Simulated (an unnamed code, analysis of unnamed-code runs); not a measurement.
# Na_i (8-fold void) in Na2MoO4 (Fd-3m), charge −1, part 2 of 2

One charge state (−1) of a self-interstitial in Na2MoO4 (Fd-3m), run in a cell of 56 host atoms with 1 Na put in.

unnamed code; plane-wave PAW DFT, PBEsol; relaxation and single points of a defect supercell at fixed charge in a uniform background.

So far: The starting structure; Relaxation, PBEsol.

## (3) Single point on the relaxed structure

Level of this step: plane-wave PAW DFT, PBEsol; single point of a charged defect supercell on the structure relaxed with PBEsol (unnamed code).

This run also reports how far each state near the gap is spread.

qm1.point/input.yaml reads:

```yaml
crystal:
  checkpoint: "../qm1.relax_smeared.run"
  host: checkpoint
total_charge: -1
basis:
  ecutwfc: 420
  xc_grid: 2
hamiltonian:
  xc: pbesol
kpoints:
  mp_grid: { grid: [1, 1, 1] }
scf:
  occupations: { method: fermi_dirac, width: 0.01 }
  max_iter: 100
output:
  forces: true
  eigenvalues: true
  charged_corrections:
    epsilon: 2.94
    static_epsilon: 6.43
    defect_position: [0.0, 1.0, 0.0]
  eigenstates: { localisation: true }
  populations: true
  band_densities: [{ bands: [v1, v1] }, { bands: [c1, c1] }]
  write_density: true
  write_potential: true
  volumetric_format: npy
  elf: true
checkpoint:
  read: "../qm1.relax_smeared.run"
  write: "../qm1.point.run"
  compress: false
  write_wavefunctions: false
  write_every: 100000
```

On the command line:

```bash
dft run input.yaml --threads 4 --pin off --max-ram 7536MiB --backend cpu --events-out ev --progress --plain --runs-dir out
```

Numbers of over 12 decimals in the logs are rounded to 6 here.

Log:

```text
[...]
crystal.checkpoint: the structure is that of <dir>, a `relax` run, at its step 5: its result, under pbesol at a charge of -1 e; 57 atoms read, 0 with a starting moment; crystal.structure_sha256 for this input is
[...]
Crystal: 57 atoms, lattice volume = 750.032 Å³
Basis set: ecut = 420 eV, 14771 PW (Γ), exchange–correlation on 128×128×128 points (8 copies of the dense FFT grid, shifted against one another)
Bands: 286, of which v1, the nominal top of the filled ones, is band 229 counted from 1 (228 counted from 0)
Symmetry: 1 space group operations
[...]
k-points: 1
[...]
Stability of the state it starts from, as read at its close in the unpolarized treatment: not read negative (Ritz values of 1 − χ₀K, real part plus size of imaginary part, from 1.1 to 1.2, by its mixing steps under no symmetry)
[...]
SCF iter   1: F=—  HF=-82239.291154 eV  |F-HF|=—  |Δ(HF+E_count)|=         —  Δρ=3.76e-6  dr2=9.97e-8  ethr=6.89e-11  ⟨swp⟩=3.0  Hψ=451  notcnv=0
[...]
SCF iter   3: F=-82239.291154 eV  HF=-82239.291154 eV  |F-HF|=4.19e-8  |Δ(HF+E_count)|=   4.22e-8  Δρ=2.13e-6  dr2=4.89e-8  ethr=2.18e-11  ⟨swp⟩=6.0  Hψ=1420  notcnv=0
SCF 1 converged in 3 iterations: F = -82239.291154 eV  dr2 = 4.89e-8
[...]
SCF converged after 3 iterations
Free energy (F): -82239.291154 eV
[...]
Internal energy: -82239.256199 eV  (E = F + TS)
E sigma→0 (E₀):  -82239.273676 eV
Entropy (-TS):   -0.034954 eV (-0.613 meV/atom)
Fermi energy:    8.911698 eV
[...]
--- Forces (eV/Å), atoms counted from 1 ---
  atom   1  Na    -0.00108129     0.00038864     0.00058348
  atom   2  Na     0.00046534     0.00037319    -0.00041539
  [... 3 atoms left out ...]
  atom   6  Na    -0.00000132    -0.00015980     0.00028069
  [... 5 atoms left out ...]
  atom  12  Na    -0.00013108     0.00102450     0.00001193
  [... 2 atoms left out ...]
  atom  15  Na    -0.00079245     0.00038828     0.00089635
  [... 12 atoms left out ...]
  atom  28  O      0.00208675     0.00204252     0.00203621
  [... 8 atoms left out ...]
  atom  37  O      0.00199257     0.00010440     0.00203507
  [... 3 atoms left out ...]
  atom  41  O     -0.00180214    -0.00174360     0.00116001
  [... 4 atoms left out ...]
  atom  46  O     -0.00266645     0.00304463    -0.00305023
  [... 8 atoms left out ...]
  atom  55  O      0.00285111    -0.00265197    -0.00302081
  [... 1 atom left out ...]
  atom  57  Na     0.00037033    -0.00090510    -0.00010995
  max |Σ_I F_I| component: 3.65e-5 eV/Å
--- Charged-cell corrections in eV (Makov–Payne, q = -1.000 e, ε = 2.940 of the electrons, 6.430 with the ions) ---
[...]
E_corr1          = +0.764750  (monopole, q²α_M/2εL)
  F Makov-Payne    = n/a  (the rows are of the electrons' constant alone; dft place-levels tells what screens the charge)
[...]
--- Band table (eV) ---
[...]
--- Löwdin populations: 57 sites ---
  site symbol       q [e]
     0     Na      8.2575
     1     Na      8.2658
  [... 3 atoms left out ...]
     5     Na      8.2576
  [... 5 atoms left out ...]
    11     Na      8.2575
  [... 2 atoms left out ...]
    14     Na      8.2575
  [... 12 atoms left out ...]
    27      O      6.7866
  [... 8 atoms left out ...]
    36      O      6.7398
  [... 3 atoms left out ...]
    40      O      6.7870
  [... 4 atoms left out ...]
    45      O      6.7867
  [... 8 atoms left out ...]
    54      O      6.7852
  [... 1 atom left out ...]
    56     Na      8.2389
  spilling = 0.004956 (of n_electrons = 458.000000)
--- Band densities, each state counted as filled ---
  window                                       electrons  max residual (eV)  cut levels
  bands: [v1, v1]                               2.000000             2.3e-9           1
  bands: [c1, c1]                               2.000000             2.3e-9           1
```

It took 4.7 s on 4 threads of Arm Neoverse V2, shared host; peak memory 0.98 GiB; 17 s of CPU time.

Reading the cycles: dr2 is the Hartree energy of the density residual (eV), the measure of convergence; HF is the Harris–Foulkes estimate of the energy, which meets the free energy F at convergence.

States next to the filling edge at the first k-point, on the run's own zero (eigenstates.tsv). The participation number counts the atoms that a state is spread over, of 57; bands count from 0.

| spin | band | energy (eV) | occupation | participation | largest share on | share |
| --- | --- | --- | --- | --- | --- | --- |
| both | 224 | 4.394 | 2.00 | 23.0 | O56 | 0.07 |
| both | 225 | 4.456 | 2.00 | 25.5 | O43 | 0.05 |
| both | 226 | 4.456 | 2.00 | 27.4 | O56 | 0.05 |
| both | 227 | 4.456 | 2.00 | 26.7 | O53 | 0.06 |
| both | 228 | 8.913 | 0.92 | 20.2 | Mo21 | 0.08 |
| both | 229 | 8.913 | 0.92 | 20.2 | Mo21 | 0.08 |
| both | 230 | 8.942 | 0.09 | 8.9 | Mo17 | 0.18 |
| both | 231 | 8.957 | 0.02 | 9.0 | Mo21 | 0.19 |
| both | 232 | 8.957 | 0.02 | 9.6 | Mo23 | 0.21 |
| both | 233 | 8.957 | 0.02 | 9.2 | Mo23 | 0.20 |
| both | 234 | 8.986 | 0.00 | 9.9 | Mo20 | 0.21 |

Valence electrons by atom (Löwdin), nearest atoms first, with the excess over far atoms of the same element, which can also hold differences between inequivalent host sites (the log counts sites from 0):

| atom | distance from the centre (Å) | electrons | excess |
| --- | --- | --- | --- |
| Na57 | 0.00 | 8.239 | -0.027 |
| O41 | 2.12 | 6.787 | 0.060 |
| O46 | 2.13 | 6.787 | 0.060 |
| O55 | 2.13 | 6.785 | 0.058 |
| O28 | 2.13 | 6.787 | 0.060 |
| Na1 | 2.33 | 8.258 | -0.008 |
| Na15 | 2.34 | 8.257 | -0.008 |
| Na6 | 2.34 | 8.258 | -0.008 |

Electrostatic potential energy in the ac plane at fractional y = 0.000, through the centre, with atoms of Mo and Na within 0.45 Å of it. With pseudopotentials it is smooth inside the atoms' cores, unlike the true potential.

Ten even steps from '0' (-52 eV) to '9' (11 eV), each cell a mean:
```
0489999998500027999999861
6789999999741258999999987
8999999999887789999999999
9999999999999999999999999
9999999999999999999999999
9999999999999999999999999
9999999999999999999999999
9999999999999999999999999
8899999999999999999999998
4689999999999999999999875
0168999999999999999999730
0048999999999999999999610
0048999999999999999999720
1479999999999999999999852
7889999999999999999999987
9999999999999999999999999
9999999999999999999999999
9999999999999999999999999
9999999999999999999999999
9999999999999999999999999
9999999999998899999999999
8899999999864578999999988
2689999998610037999999974
0279999998400016999999850
```
Columns run along a (9.1 Å; values clipped at the 3rd and 97th percentile), rows up along c (9.1 Å). Atoms in or near the plane, at fractional coordinates: Mo at (0.00, 0.50), Mo at (0.50, 0.00), Na at (0.00, 0.00).

ELF in the ac plane at fractional y = 0.000, through the centre, with atoms of Mo and Na within 0.45 Å of it. It is the smooth field of the valence electrons, not physical close to the nuclei.

Values, 13 rows by 16 columns, each cell a mean:
```
0.47 0.19 0.07 0.04 0.05 0.20 0.27 0.61 0.64 0.39 0.23 0.09 0.03 0.07 0.09 0.44
0.05 0.13 0.20 0.09 0.06 0.37 0.44 0.22 0.20 0.36 0.47 0.13 0.05 0.16 0.16 0.06
0.03 0.08 0.09 0.05 0.02 0.10 0.18 0.10 0.07 0.18 0.15 0.04 0.03 0.08 0.09 0.04
0.04 0.09 0.08 0.03 0.03 0.05 0.04 0.02 0.02 0.03 0.05 0.03 0.02 0.06 0.10 0.06
0.15 0.35 0.43 0.12 0.04 0.08 0.06 0.03 0.02 0.04 0.07 0.05 0.06 0.35 0.44 0.19
0.60 0.33 0.30 0.12 0.03 0.04 0.03 0.02 0.02 0.03 0.04 0.03 0.06 0.28 0.28 0.53
0.57 0.49 0.14 0.06 0.01 0.02 0.02 0.01 0.01 0.02 0.02 0.02 0.03 0.11 0.30 0.67
0.46 0.30 0.40 0.15 0.03 0.05 0.04 0.02 0.02 0.03 0.05 0.04 0.06 0.34 0.32 0.39
0.12 0.33 0.35 0.09 0.04 0.08 0.05 0.03 0.02 0.05 0.08 0.06 0.04 0.26 0.37 0.17
0.03 0.05 0.04 0.02 0.02 0.03 0.04 0.02 0.02 0.03 0.04 0.03 0.02 0.04 0.05 0.03
0.03 0.11 0.13 0.06 0.03 0.19 0.31 0.15 0.10 0.27 0.26 0.06 0.04 0.12 0.14 0.05
0.16 0.09 0.17 0.08 0.06 0.37 0.39 0.29 0.32 0.31 0.43 0.14 0.05 0.17 0.14 0.12
0.45 0.27 0.04 0.03 0.04 0.14 0.29 0.66 0.60 0.47 0.16 0.07 0.02 0.04 0.11 0.50
```
Columns run along a (9.1 Å), rows up along c (9.1 Å). Atoms in or near the plane, at fractional coordinates: Mo at (0.00, 0.50), Mo at (0.50, 0.00), Na at (0.00, 0.00).

Valence density in the ac plane at fractional y = 0.000, through the centre, with atoms of Mo and Na within 0.45 Å of it. It is the smooth field of the valence electrons, not physical close to the nuclei.

Ten steps, logarithmic in the rise over the least value, from '_' (0 e/Å³) to '@' (18 e/Å³), each cell a mean:
```
@@**::____________::==**####**--..__________..==%%
==::..__________..::--++**++==::..____________..==
______..________....::::::::::::..________________
__________________................________________
__________________________________________________
__________________________________________________
__________________________________________________
____....____________________________________....__
..........________..______________________........
==--::::..________________________________..::--==
##**==::..________________________________..::++**
####++::__________________________________..--**##
####==::..________________________________..--++##
**++--::..________________________________..::==++
--::::....________________________________..::::::
........__________________________________........
__________________________________________________
__________________________________________________
__________________________________________________
__________________......____....__________________
______..________..................________..______
::..____________..::::--====--::..____________..::
##++..__________..::--**##**++::..____________--**
@@##--____________::==######**--..__________..++@@
```
Columns run along a (9.1 Å), rows up along c (9.1 Å). Atoms in or near the plane, at fractional coordinates: Mo at (0.00, 0.50), Mo at (0.50, 0.00), Na at (0.00, 0.00).

## (4) One more run at this charge

The same structure is run with another model, to see what that does to the forces and levels; the change is named below.

qm1.try0/input.yaml reads:

```yaml
crystal:
  lattice:
    - [9.08573038, 0.0, 0.0]
    - [0.0, 9.08573038, 0.0]
    - [0.0, 0.0, 9.08573038]
  atoms:
    - { symbol: Na, position: [0.14885794, 0.14800655, 0.14824588] }
    - { symbol: Na, position: [0.12550246, 0.6206946, 0.6210366] }
[... 3 atom lines left out ...]
    - { symbol: Na, position: [0.14842584, 0.85105804, 0.85127039] }
[... 5 atom lines left out ...]
    - { symbol: Na, position: [0.85135407, 0.8505254, 0.14835284] }
[... 2 atom lines left out ...]
    - { symbol: Na, position: [0.85144083, 0.14807419, 0.85080045] }
[... 12 atom lines left out ...]
    - { symbol: O, position: [0.86474375, 0.86441264, 0.86469312] }
[... 4 atom lines left out ...]
    - { symbol: O, position: [0.11488255, 0.11444872, 0.38915075] }
[... 3 atom lines left out ...]
    - { symbol: O, position: [0.11487853, 0.38890763, 0.11476147] }
[... 3 atom lines left out ...]
    - { symbol: O, position: [0.13491185, 0.1345578, 0.86475608] }
[... 4 atom lines left out ...]
    - { symbol: O, position: [0.13492535, 0.86443276, 0.13487994] }
[... 4 atom lines left out ...]
    - { symbol: O, position: [0.88487939, 0.38895461, 0.88475803] }
[... 3 atom lines left out ...]
    - { symbol: O, position: [0.8645487, 0.13483162, 0.13513873] }
[... 1 atom line left out ...]
    - { symbol: Na, position: [-0.00044247, -0.00029459, 4.065e-05] }
  host:
    repeats: [1, 1, 1]
    atoms:
      - { symbol: Na, position: [0.125, 0.125, 0.125] }
      - { symbol: Na, position: [0.125, 0.625, 0.625] }
      # ... 54 more atoms of the perfect host
total_charge: -1
basis:
  ecutwfc: 420
  xc_grid: 2
hamiltonian:
  xc: revpbe
kpoints:
  mp_grid: { grid: [1, 1, 1] }
scf:
  occupations: { method: fermi_dirac, width: 0.01 }
  eigensolver: { kind: davidson }
  max_iter: 100
output:
  forces: true
  eigenvalues: true
  charged_corrections:
    epsilon: 2.94
    static_epsilon: 6.43
    defect_position: [0.0, 1.0, 0.0]
```

Log:

```text
[...]
Crystal: 57 atoms, lattice volume = 750.032 Å³
Basis set: ecut = 420 eV, 14771 PW (Γ), exchange–correlation on 128×128×128 points (8 copies of the dense FFT grid, shifted against one another)
Bands: 286, of which v1, the nominal top of the filled ones, is band 229 counted from 1 (228 counted from 0)
Symmetry: 1 space group operations
[...]
k-points: 1
[...]
SCF iter   1: F=—  HF=-83214.096723 eV  |F-HF|=—  |Δ(HF+E_count)|=         —  Δρ=8.38e-3  dr2=8.73e-1  ethr=1.77e-3  ⟨swp⟩=13.0  Hψ=1207  notcnv=0
[...]
SCF iter  22: F=-83213.984132 eV  HF=-83213.984132 eV  |F-HF|=4.55e-8  |Δ(HF+E_count)|=   1.35e-9  Δρ=2.26e-6  dr2=5.47e-8  ethr=2.57e-11  ⟨swp⟩=2.0  Hψ=522  notcnv=0
SCF 1 converged in 22 iterations: F = -83213.984132 eV  dr2 = 5.47e-8
  Residual-converged pass: ⟨swp⟩=2.0  Hψ=491  notcnv=0  max |occ|·‖R‖ = 5.3e-6 eV (tolerance 6.7e-6 eV)  dr2=5.43e-8  dr2_onsite=1.65e-9  max |Δocc| = 4.9e-12
[...]
SCF converged after 22 iterations
Free energy (F): -83213.984132 eV
[...]
Internal energy: -83213.951099 eV  (E = F + TS)
E sigma→0 (E₀):  -83213.967615 eV
Entropy (-TS):   -0.033033 eV (-0.580 meV/atom)
Fermi energy:    9.197953 eV
[...]
--- Forces (eV/Å), atoms counted from 1 ---
  atom   1  Na    -0.01788300    -0.01572146    -0.01549322
  atom   2  Na    -0.00332078     0.00452946     0.00371246
  [... 3 atoms left out ...]
  atom   6  Na    -0.01612426     0.01586806     0.01637568
  [... 5 atoms left out ...]
  atom  12  Na     0.01604990     0.01783372    -0.01627418
  [... 2 atoms left out ...]
  atom  15  Na     0.01528854    -0.01579099     0.01769919
  [... 12 atoms left out ...]
  atom  28  O      0.15354303     0.15309790     0.15305371
  [... 8 atoms left out ...]
  atom  37  O      0.19001951    -0.16456634     0.19042717
  [... 3 atoms left out ...]
  atom  41  O     -0.15274872    -0.15309397     0.15216499
  [... 4 atoms left out ...]
  atom  46  O     -0.15360154     0.15408298    -0.15445881
  [... 8 atoms left out ...]
  atom  55  O      0.15467489    -0.15438388    -0.15483777
  [... 1 atom left out ...]
  atom  57  Na     0.00016002    -0.00078938     0.00005119
  max |Σ_I F_I| component: 3.46e-5 eV/Å
[...]
E_corr1          = +0.764750  (monopole, q²α_M/2εL)
[...]
--- Band table (eV) ---
[...]
```

The job ended after 16 s (4 threads; peak memory 1.1 GiB).

The change under test: scf.eigensolver.kind = "davidson" and hamiltonian.xc = "revpbe" (was "pbesol"). Keys that steer the run, such as step limits, occupations and the start, can differ too, as the input shows.

With another functional, other potentials or another cell content the total energies don't compare. The largest force component is 0.200 eV/Å, against 0.003 at the end of the first run.

From the caveats of place-levels on the PBEsol run of this state at the zone centre alone, each cut to its opening words:

- charge −1: it parts from the run at its places by a charge that spreads by about 4.4 Å along one vector (1.6 Å or more is wide), by its potential at epsilon 2.94, taken [...]
- charge −1: its only k-point is the zone centre, where a defect's energies can be off by tenths of an eV or more
- charge −1: its displacements don't fall off away from the defect: farther atoms stand 0.011 Å off the host's places

Forces of up to 0.35 eV/Å remain, so this geometry is not at rest at this level.

## (5) Outcome

| Property | Result |
| --- | --- |
| charge | −1 |
| total moment | none, the run has no spin polarisation |
| energy over the lowest state of this charge, uncorrected | 0.07 eV |
| energy gained in the first finished relaxation of this state as set up | 3.43 eV, from the start as set up |
| largest displacement from the places given at the start | 0.37 Å |
| neighbours of Na57 | O 2.13, O 2.13, O 2.13, O 2.13, Na 2.34, Na 2.34, Na 2.34, Na 2.34 Å |
| states at the filling edge | filled in part |

What this shows: At charge −1 the cell relaxes by 3.43 eV from its start (a figure that depends in part on that start) in its first finished relaxation; after the last one (PBEsol) atoms stand up to 0.37 Å from the places given at the start. place-levels (PBEsol) holds charge −1 at 2 μB (lowest) and 0 μB (0.07 eV over the lowest), and puts (0/−1) at 4.46 eV (with band filling) above the valence top, with a gap of 4.45 eV. Another run of this charge, with another spin or start, lies 0.07 eV lower under PBEsol at the zone centre alone, a margin that sampling or further relaxation can turn. The energy fell by 3.435 eV from the randomly displaced start; against the sites as typed, Na12 ends farthest off, by 0.37 Å, once the mean shift is taken out. Under PBEsol at the zone centre alone, some levels at the filling edge are filled in part, under a smearing of 0.01 eV. Limits: sampling at the zone centre alone can move energies of charged and open-shell states by tenths of an eV or more in cells of this size; PBEsol makes the gap too small and tends to spread out bound carriers.

[Logs are printed without paths, hosts, clocks, repeated set-up lines and the standing remarks that a program may print on its own settings, such as how far it seeks lower states.]

[Hosts, paths, dates, database ids (printed as entryN), source tags and the programs' standing remarks are cut or masked in the printed files.]

[A defect's name tells the site on which it was built; relaxed atoms can leave that site.]

[For some hosts the program warned that the k-mesh of the response run may be too coarse for force constants and the static dielectric constant; such warnings are not shown here.]
